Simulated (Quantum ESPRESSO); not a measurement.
# Core-hole calculation of the Ti K edge in LiTiO2 (I4_1/amd), part 3 of 4

What does one-electron theory with a core hole give for the Ti K edge of LiTiO2 (I4_1/amd)?

Quantum ESPRESSO 7.5; X-ray absorption near-edge structure, plane-wave PAW PBEsol+U, one-electron final states by a Lanczos continued fraction.

So far. Step 2 (Ground state of the crystal): The mesh shows no gap, so the system is treated as a metal and the core electron is put at the Fermi level (neutral cell). Step 3 (Spectrum without a core hole, Ti atom 1): Main maxima below 30 eV (height): 7.5 eV (0.67), 11.1 eV (0.74), 17.8 eV (3.48), 21.9 eV (1.49) and 25.0 eV (1.14). A K edge sees empty p states.

## (8) Spectrum with XCH, Ti atom 1

The Lanczos recursion gives the spectrum without computing empty bands; each polarisation needs a run of its own on the full k mesh. xe0 is set between filled and empty states, and states below it are cut, here at the Fermi level, which holds the excited electron. The file of filecore holds the core orbital, taken from the hole-free data set.

Contents of xspectra.in:

```
&input_xspectra
   calculation='xanes_dipole', edge='K'
   prefix='x', outdir='tmp', xiabs=1, xe0=9.8411
   xonly_plot=.false., x_save_file='xanes.sav'
   xniter=3000, xcheck_conv=20, xerror=0.005
   xcoordcrys=.false., xepsilon(1)=1, xepsilon(2)=0, xepsilon(3)=0
/
&plot
   xnepoint=413, xemin=-10, xemax=45, terminator=.true., cut_occ_states=.true.
   xgamma=0.4
/
&pseudos
   filecore='../Ti.wfc'
/
&cut_occ
   cut_desmooth=0.1, cut_stepl=0.05, cut_stepu=0.05, cut_ierror=1e-5
/
5 5 4 0 0 0
```

xspectra_1.in, as its differences from xspectra.in of step 8:

```diff
@@ -5,3 +5,3 @@
    xniter=3000, xcheck_conv=20, xerror=0.005
-   xcoordcrys=.false., xepsilon(1)=1, xepsilon(2)=0, xepsilon(3)=0
+   xcoordcrys=.false., xepsilon(1)=0, xepsilon(2)=0, xepsilon(3)=1
 /
```

Started as:

```
OMP_NUM_THREADS=1 mpirun --oversubscribe --bind-to none -np 4 xspectra.x -nk 4 -in xspectra.in > xspectra.out
```

The program printed:

```text
     [... banner and references ...]
Reading input_file

     calculation: xanes_dipole

     xepsilon  [cartesian coordinates]:   1.000000   0.000000   0.000000

     xonly_plot: FALSE
        => complete calculation: Lanczos + spectrum plot

     filecore (core-wavefunction file): ../Ti.wfc

     main plot parameters:
        cut_occ_states: TRUE
        gamma_mode:  constant
        -> using xgamma [eV]:  0.40
        xemin [eV]: -10.00
        xemax [eV]:  45.00
        xnepoint:  413
        xe0 [eV]:   9.841100 (energy zero read in input file)

     WARNING: variable ef_r is obsolete

                      Reading SCF save directory: x.save

     tmp/x.save/

     Exchange-correlation= PBESOL
                           (   1   4  10   8   0   0   0)

     G-vector sticks info

                           Getting the Fermi energy

     From SCF save directory:
        ehomo [eV]:   10.1857 (highest occupied level)
        elumo [eV]:   10.2089 (lowest occupied level)
        ef    [eV]:   10.1857

     -> ef (in eV) will be written in x_save_file

                           Energy zero of the spectrum

     -> ef will NOT be used as energy zero of the spectrum
       (because xe0 read in input file)

     G-vector sticks info

     bravais-lattice index     =            0
     lattice parameter (alat)  =       9.6153  a.u.
     unit-cell volume          =     929.6880 (a.u.)^3
     number of atoms/cell      =           16
     number of atomic types    =            4
     number of electrons       =        77.00
     number of Kohn-Sham states=           48
     kinetic-energy cutoff     =      50.0000  Ry
     charge density cutoff     =     360.0000  Ry
     Exchange-correlation= PBESOL
                           (   1   4  10   8   0   0   0)
     Hubbard projectors: ortho-atomic
     Hubbard parameters of DFT+U (Dudarev formulation) in eV:
     U(Ti0-3d) =  2.0000
     U(Ti-3d) =  2.0000

     Internal variables: lda_plus_u =T, lda_plus_u_kind = 0

     Internal variables: orbital_resolved =F, hub_pot_fix =F, apply_U = F

     celldm(1)=   9.615335  celldm(2)=   0.000000  celldm(3)=   0.000000
     celldm(4)=   0.000000  celldm(5)=   0.000000  celldm(6)=   0.000000

     crystal axes: (cart. coord. in units of alat)
               a(1) = (  -0.397593   0.397593   0.826946 )
               a(2) = (   0.397593  -0.397593   0.826946 )
               a(3) = (   0.795185   0.795185   0.000000 )

     reciprocal axes: (cart. coord. in units 2 pi/alat)
               b(1) = ( -0.628784  0.628784  0.604634 )
               b(2) = (  0.628784 -0.628784  0.604634 )
               b(3) = (  0.628784  0.628784  0.000000 )

     PseudoPot. #1 for Ti:     Pseudo is Projector augmented-wave + core cor, Zval =  5.0

     PseudoPot. #2 for Ti:     Pseudo is Projector augmented-wave + core cor, Zval =  4.0

     ../pp/O.pbesol-n-kjpaw.UPF
     Pseudo is Projector augmented-wave + core cor, Zval =  6.0
     Shape of augmentation charge: PSQ
     Using radial grid of 1095 points,  4 beta functions with:
                l(1) =   0
                l(2) =   0
                l(3) =   1
                l(4) =   1
     Q(r) pseudized with 0 coefficients

     PseudoPot. #4 for Li:     Pseudo is Projector augmented-wave, Zval =  3.0

     atomic species   valence    mass     pseudopotential
     Ti0               5.00     1.00000     Ti( 1.00)
     Ti                4.00     1.00000     Ti( 1.00)
     O                 6.00     1.00000     O ( 1.00)
     Li                3.00     1.00000     Li( 1.00)

      4 Sym. Ops. (no inversion) found

   Cartesian axes

     site n.     atom                  positions (alat units)
         1        Ti0    tau(   1) = (   0.0000000   0.3975926   0.4134732  )
         2        Ti     tau(   2) = (   0.7951852   0.3975926   0.4134732  )
         3        Ti     tau(   3) = (   0.0000000   0.0000000   0.0000000  )
         4        Ti     tau(   4) = (   0.3975926   0.3975926   0.8269463  )
[...]
eigenvectors (columns):
[...]
occupation matrix ns (before diag.):
[...]
------------------------ ATOM    4 ------------------------
     Tr[ns(  4)] =   2.31557
     eigenvalues:
[...]
eigenvectors (columns):
[...]
occupation matrix ns (before diag.):
[...]
-0.003  0.000  0.285  0.004  0.001
      -0.000  0.004  0.004  0.210 -0.000
       0.000 -0.001  0.001 -0.000  0.174

     Number of occupied Hubbard levels =   10.2775

     Atomic wfc used for Hubbard projectors are orthogonalized

     Starting wfcs are   88 atomic wfcs
     Checking if some PAW data can be deallocated...

               Reading core wavefunction file for the absorbing atom

     ../Ti.wfc successfully read

                              Attributing the PAW radii
                     for the absorbing atom [units: Bohr radius]

        PAW proj 1: r_paw(l= 0)= 4.12  (1.5*r_cut)
        PAW proj 2: r_paw(l= 0)= 4.12  (1.5*r_cut)
        PAW proj 3: r_paw(l= 1)= 4.12  (1.5*r_cut)
        PAW proj 4: r_paw(l= 1)= 4.12  (1.5*r_cut)
        PAW proj 5: r_paw(l= 2)= 3.45  (1.5*r_cut)
        PAW proj 6: r_paw(l= 2)= 3.45  (1.5*r_cut)

        NB: The calculation will not necessary use all these r_paw values.
            - For a edge in the electric-dipole approximation,
              only the r_paw(l=1) values are used.
            - For a K edge in the electric-quadrupole approximation,
              only the r_paw(l=2) values are used.

            - For a L2 or L3 edge in the electric-quadrupole approximation,

              all projectors (s, p and d) are used.

                          Starting XANES calculation
                     in the electric dipole approximation

     Method of calculation based on the Lanczos recursion algorithm
        - STEP 1: Construction of a kpoint-dependent Lanczos basis,
          in which the Hamiltonian is tridiagonal (each 'iter'
          corresponds to the calculation of one more Lanczos vector)
        - STEP 2: Calculation of the cross-section as a continued fraction
          averaged over the k-points.

     ... Begin STEP 1 ...

        Radial transition matrix element(s) used in the calculation of the
        initial vector of the Lanczos basis (|tilde{phi}_abs> normalized)
        | For PAW proj. (l=1) #1: radial matrix element =   0.005607935
        | For PAW proj. (l=1) #2: radial matrix element =   0.009564726

NB: the    25 k-point are not all listed below because npool=  4
        |-------------------------------------------------------------
        ! k-point #     1:  ( 0.0000,  0.0000,  0.0000),  0.0200,   1
        |-------------------------------------------------------------
 okvan= T
        |   Norm of the initial Lanczos vector: 0.68900033E-02
        |   Estimated error at iter     20:   1.00517789
        |   Estimated error at iter     40:   0.40519950
        |   Estimated error at iter     60:   0.38477372
        |   Estimated error at iter     80:   0.14135392
        |   Estimated error at iter    100:   0.15012278
[...]
!   => CONVERGED at iter    280 with error=  0.00401062
        |-------------------------------------------------------------
        ! k-point #     2:  ( 0.1572,  0.1572,  0.0000),  0.0200,   1
        |-------------------------------------------------------------
 okvan= T
        |   Norm of the initial Lanczos vector: 0.68900016E-02
[...]
!   => CONVERGED at iter    540 with error=  0.00359826
        |-------------------------------------------------------------
     [... 22 further k-points ...]
        ! k-point #    25:  ( 0.0000,  0.0000,  0.2419),  0.0200,   1
        |-------------------------------------------------------------
 okvan= T
        |   Norm of the initial Lanczos vector: 0.68899967E-02
[...]
|   Estimated error at iter    300:   0.03802969
        |   Estimated error at iter    320:   0.01855523
        |   Estimated error at iter    340:   0.02894336
        !   => CONVERGED at iter    360 with error=  0.00334820

     Results of STEP 1 successfully written in x_save_file
     x_save_file name:
     ->  xanes.sav
     x_save_file version:  2

     ... End STEP 1 ...

     ... Begin STEP 2 ...

     The spectrum is calculated using the following parameters:
        xe0 [eV]:    9.8411
        the occupied states are elimintate from the spectrum
        xemin [eV]: -10.00
        xemax [eV]:  45.00
        xnepoint:  413
        constant broadening parameter [eV]:    0.400
        Core level energy [eV]:  -4966.
         (from electron binding energy of neutral atoms in X-ray data booklet)

     Cross-section successfully written in xanes.dat

     ... End STEP 2 ...

                                END JOB XSpectra
```

It took 4.1 min on 4 MPI ranks of Intel Xeon Platinum 8375C at 2.90GHz (Ice Lake), shared host; peak memory 0.19 GiB; 16 min of CPU time.

The Ti K spectrum, Ti atom 1, excited-electron core hole (neutral cell) (energy from the energy zero of the input (xe0, at the border of filled and empty states); intensity scaled to a mean of 1 over the first 20 eV; the points at xe0, where the cut of filled states can leave a spike, are interpolated; polarised curves are means over the symmetry-equivalent atoms):

```csv
E (eV),isotropic,ε ⊥ c,ε ∥ c
-2.0,0.02,0.02,0.02
-1.5,0.02,0.02,0.02
-1.0,0.02,0.02,0.02
-0.5,0.02,0.02,0.02
0.0,0.03,0.03,0.03
0.5,0.04,0.04,0.03
1.0,0.05,0.05,0.04
1.5,0.07,0.07,0.06
2.0,0.08,0.10,0.05
2.5,0.10,0.13,0.05
3.0,0.14,0.18,0.05
3.5,0.19,0.26,0.06
4.0,0.19,0.24,0.08
4.5,0.15,0.18,0.10
5.0,0.16,0.16,0.15
5.5,0.24,0.22,0.26
6.0,0.40,0.36,0.48
6.5,0.54,0.46,0.70
7.0,0.58,0.48,0.80
7.5,0.61,0.49,0.84
8.0,0.65,0.52,0.91
8.5,0.58,0.47,0.79
9.0,0.57,0.47,0.75
9.5,0.55,0.47,0.73
10.0,0.59,0.53,0.71
10.5,0.72,0.75,0.66
11.0,0.78,0.83,0.66
11.5,0.77,0.78,0.74
12.0,0.63,0.57,0.76
12.5,0.66,0.55,0.89
13.0,0.91,0.64,1.45
13.5,1.16,0.70,2.07
14.0,1.25,0.79,2.17
14.5,1.35,0.93,2.18
15.0,1.49,1.21,2.06
15.5,1.65,1.71,1.53
16.0,2.22,2.59,1.46
16.5,2.89,3.58,1.52
17.0,3.34,4.11,1.79
17.5,3.44,3.84,2.66
18.0,3.11,3.14,3.06
18.5,2.73,2.53,3.12
19.0,2.26,2.01,2.75
19.5,1.57,1.42,1.85
20.0,1.33,1.27,1.43
20.5,1.30,1.26,1.38
21.0,1.33,1.27,1.45
21.5,1.30,1.20,1.49
22.0,1.24,1.30,1.14
22.5,1.26,1.32,1.13
23.0,1.27,1.28,1.24
23.5,1.15,1.20,1.05
24.0,1.00,1.09,0.81
24.5,0.97,1.06,0.78
25.0,1.02,1.11,0.85
25.5,1.01,1.08,0.86
26.0,0.87,0.93,0.75
26.5,0.91,0.99,0.74
27.0,0.81,0.86,0.72
27.5,0.73,0.77,0.64
28.0,0.71,0.71,0.71
28.5,0.80,0.73,0.94
29.0,0.94,0.82,1.17
29.5,1.20,1.05,1.49
30.0,1.48,1.44,1.56
30.5,1.72,1.86,1.46
31.0,1.82,2.08,1.29
31.5,1.96,2.33,1.22
32.0,1.85,2.16,1.23
```

Main maxima below 30 eV (height): 7.9 eV (0.66), 11.2 eV (0.79), 17.2 eV (3.53) and 25.2 eV (1.06). A K edge sees empty p states. The first eV above the zero hold little dipole weight, as the lowest empty bands are of d character; the main edge, of 4p character, rises through 0.6 near 10 eV above the zero.

The total-energy difference is 4979.34 eV. One term is added: -22.82 eV, since the hole is spin-paired here and a spin-polarised one costs that much less in the free atom (computed apart). The photon energy is then 4956.52 eV. The tabulated edge of the element is 4966 eV. The functional leaves an error in such absolute values: in the free atom PBEsol prices this hole 6.2 eV below PBE (computed apart), and PBE is itself good to a few eV.

## (9) Another broadening

The final state's lifetime shortens with energy, so measured features broaden above the edge; the saved Lanczos coefficients are redrawn with a width that grows.

Contents of xspectra_plot.in:

```
&input_xspectra
   calculation='xanes_dipole', edge='K'
   prefix='x', outdir='tmp', xiabs=1, xe0=9.8411
   xonly_plot=.true., x_save_file='xanes.sav'
   xniter=3000, xcheck_conv=20, xerror=0.005
   xcoordcrys=.false., xepsilon(1)=1, xepsilon(2)=0, xepsilon(3)=0
/
&plot
   xnepoint=413, xemin=-10, xemax=45, terminator=.true., cut_occ_states=.true.
   gamma_mode='variable', gamma_energy(1)=4, gamma_energy(2)=25, gamma_value(1)=0.47, gamma_value(2)=4
/
&pseudos
   filecore='../Ti.wfc'
/
&cut_occ
   cut_desmooth=0.1, cut_stepl=0.05, cut_stepu=0.05, cut_ierror=1e-5
/
5 5 4 0 0 0
```

Started as:

```
OMP_NUM_THREADS=1 xspectra.x -in xspectra_plot.in > xspectra_plot.out
```

The program printed:

```text
     [... banner and references ...]
Reading input_file
     -------------------------------------------------------------------------

     calculation: xanes_dipole

     xonly_plot: TRUE
        => only the spectrum plot

     main plot parameters:
        cut_occ_states: TRUE
        gamma_mode:  variable
        -> first, constant up to point ( 4.00, 0.47) [eV]
        -> then, linear up to point (25.00, 4.00) [eV]
        -> finally, constant up to xemax
        xemin [eV]: -10.00
        xemax [eV]:  45.00
        xnepoint:  413
[...]
xemin [eV]: -10.00
        xemax [eV]:  45.00
        xnepoint:  413
        energy-dependent broadening parameter:
         -> first, constant up to point ( 4.00, 0.47) [eV]
         -> then, linear up to point (25.00, 4.00) [eV]
         -> finally, constant up to xemax
        Core level energy [eV]:  -4966.
         (from electron binding energy of neutral atoms in X-ray data booklet)

     Cross-section successfully written in xanes.dat

     -------------------------------------------------------------------------
                                END JOB XSpectra
     -------------------------------------------------------------------------
[key lines of the parts left out:]
Fermi level [eV]:  10.1857
```

Elapsed: 4 s, on 1 MPI rank; peak memory 0.05 GiB.

With a Lorentzian half width 0.47 eV up to 4 eV, rising linearly to 4 eV at 25 eV, the maxima are 17.2 eV (2.19).

## (10) Spectrum with XCH, other settings, Ti atom 1

Another set-up is tried: limit of Lanczos steps from 3000 to low.

Edit xspectra.in of step 8 so:

```diff
@@ -4,3 +4,3 @@
    xonly_plot=.false., x_save_file='xanes.sav'
-   xniter=3000, xcheck_conv=20, xerror=0.005
+   xniter=60, xcheck_conv=20, xerror=0.005
    xcoordcrys=.false., xepsilon(1)=1, xepsilon(2)=0, xepsilon(3)=0
@@ -17,2 +17,2 @@
 /
-5 5 4 0 0 0
+4 4 3 0 0 0
```

Started as:

```
OMP_NUM_THREADS=1 mpirun --oversubscribe --bind-to none -np 4 xspectra.x -nk 4 -in xspectra.in > xspectra.out
```

The program printed:

```text
     [... banner and references ...]
Reading input_file

     calculation: xanes_dipole

     xepsilon  [cartesian coordinates]:   1.000000   0.000000   0.000000

     xonly_plot: FALSE
        => complete calculation: Lanczos + spectrum plot

     filecore (core-wavefunction file): ../Ti.wfc

     main plot parameters:
        cut_occ_states: TRUE
        gamma_mode:  constant
        -> using xgamma [eV]:  0.40
        xemin [eV]: -10.00
        xemax [eV]:  45.00
        xnepoint:  413
        xe0 [eV]:   9.841100 (energy zero read in input file)

[...]
Results of STEP 1 successfully written in x_save_file
     x_save_file name:
     ->  xanes.sav
     x_save_file version:  2

     ... End STEP 1 ...

     ... Begin STEP 2 ...

     The spectrum is calculated using the following parameters:
        xe0 [eV]:    9.8411
        the occupied states are elimintate from the spectrum
        xemin [eV]: -10.00
        xemax [eV]:  45.00
        xnepoint:  413
        constant broadening parameter [eV]:    0.400
        Core level energy [eV]:  -4966.
         (from electron binding energy of neutral atoms in X-ray data booklet)

     Cross-section successfully written in xanes.dat

     ... End STEP 2 ...

                                END JOB XSpectra
```

Run time: 27 s. Hardware: 4 MPI ranks; peak memory 0.19 GiB.

No converged result was reached; the numbers in the log don't describe the system.

The fault put into the input: too few Lanczos steps.

The first core-hole run, which has the sound setting, is the one that is kept.

## (11) Cell without a hole, the energy reference

The cell and mesh change for the next run, so it gets a reference energy of its own.

Contents of scf.in:

```
&control
   calculation='scf', prefix='x', pseudo_dir='../pp', outdir='tmp', tprnfor=.true.
/
&system
   ibrav=0, nat=8, ntyp=3, nbnd=23
   ecutwfc=50, ecutrho=360
   occupations='smearing', smearing='mv', degauss=0.015
/
&electrons
   conv_thr=8.0e-08, electron_maxstep=120
   mixing_beta=0.3, mixing_mode='local-TF'
/
ATOMIC_SPECIES
Ti 1.0 Ti.pbesol-nx-kjpaw.UPF
O 1.0 O.pbesol-n-kjpaw.UPF
Li 1.0 Li.pbesol-sl-kjpaw.UPF
CELL_PARAMETERS angstrom
  0.00000000 -4.04607443 0.00000000
  -4.04607443 0.00000000 0.00000000
  2.02303721 -2.02303721 -4.20768177
ATOMIC_POSITIONS crystal
Ti   0.75000000 0.75000000 0.50000000
Ti   0.00000000 0.00000000 0.00000000
O    0.75017852 0.24982148 0.49964296
O    0.99982148 0.50017852 0.00035704
O    0.50017852 0.99982148 0.99964296
O    0.24982148 0.75017852 0.50035704
Li   0.25000000 0.25000000 0.50000000
Li   0.50000000 0.50000000 0.00000000
K_POINTS automatic
7 7 7 0 0 0
HUBBARD (ortho-atomic)
U Ti-3d 2
```

Started as:

```
OMP_NUM_THREADS=1 mpirun --oversubscribe --bind-to none -np 4 pw.x -nk 4 -in scf.in > scf.out
```

The program printed:

```text
     [... banner and references ...]
[banner, memory and clock lines left out]
using ibrav=0 with symmetry is DISCOURAGED, use correct ibrav instead

     G-vector sticks info

     bravais-lattice index     =            0
     lattice parameter (alat)  =       7.6460  a.u.
     unit-cell volume          =     464.8440 (a.u.)^3
     number of atoms/cell      =            8
     number of atomic types    =            3
[...]
atom    1 type  1   force =     0.00000000   -0.00000000   -0.00000000
     atom    2 type  1   force =     0.00000000    0.00000000    0.00000000
     atom    3 type  2   force =     0.00000000   -0.00000000   -0.00369929
[...]
atom    7 type  3   force =     0.00000000   -0.00000000   -0.00000000
     atom    8 type  3   force =     0.00000000    0.00000000    0.00000000

     Total force =     0.007399     Total SCF correction =     0.000067

     XML data file, charge density, pseudopotentials, collected wavefunctions
[key lines of the parts left out:]
!    total energy              =    -366.54299061 Ry
the Fermi energy is     9.9591 ev
convergence has been achieved in  26 iterations
```

Run time: 83 s. Hardware: 4 MPI ranks; peak memory 0.14 GiB; 5.5 min of CPU time.

(Part 3 of 4 ends here.)

[Banner, clock and machine lines of the logs are left out without a mark of their own.]

[Logs are printed without paths, hosts, clocks, repeated set-up lines and the standing remarks that a program may print on its own settings, such as how far it seeks lower states.]

[Hosts, paths, dates, database ids (printed as entryN), source tags and the programs' standing remarks are cut or masked in the printed files.]

[Lists of maxima count a maximum above −3 eV only where it reaches 4 % of the highest in the window and stands out from its surroundings by 2 % of it (1.5 % where it reaches 55 %); shoulders and weaker maxima are passed over, and of the rest the first, up to two pre-edge ones and the few strongest are named.]
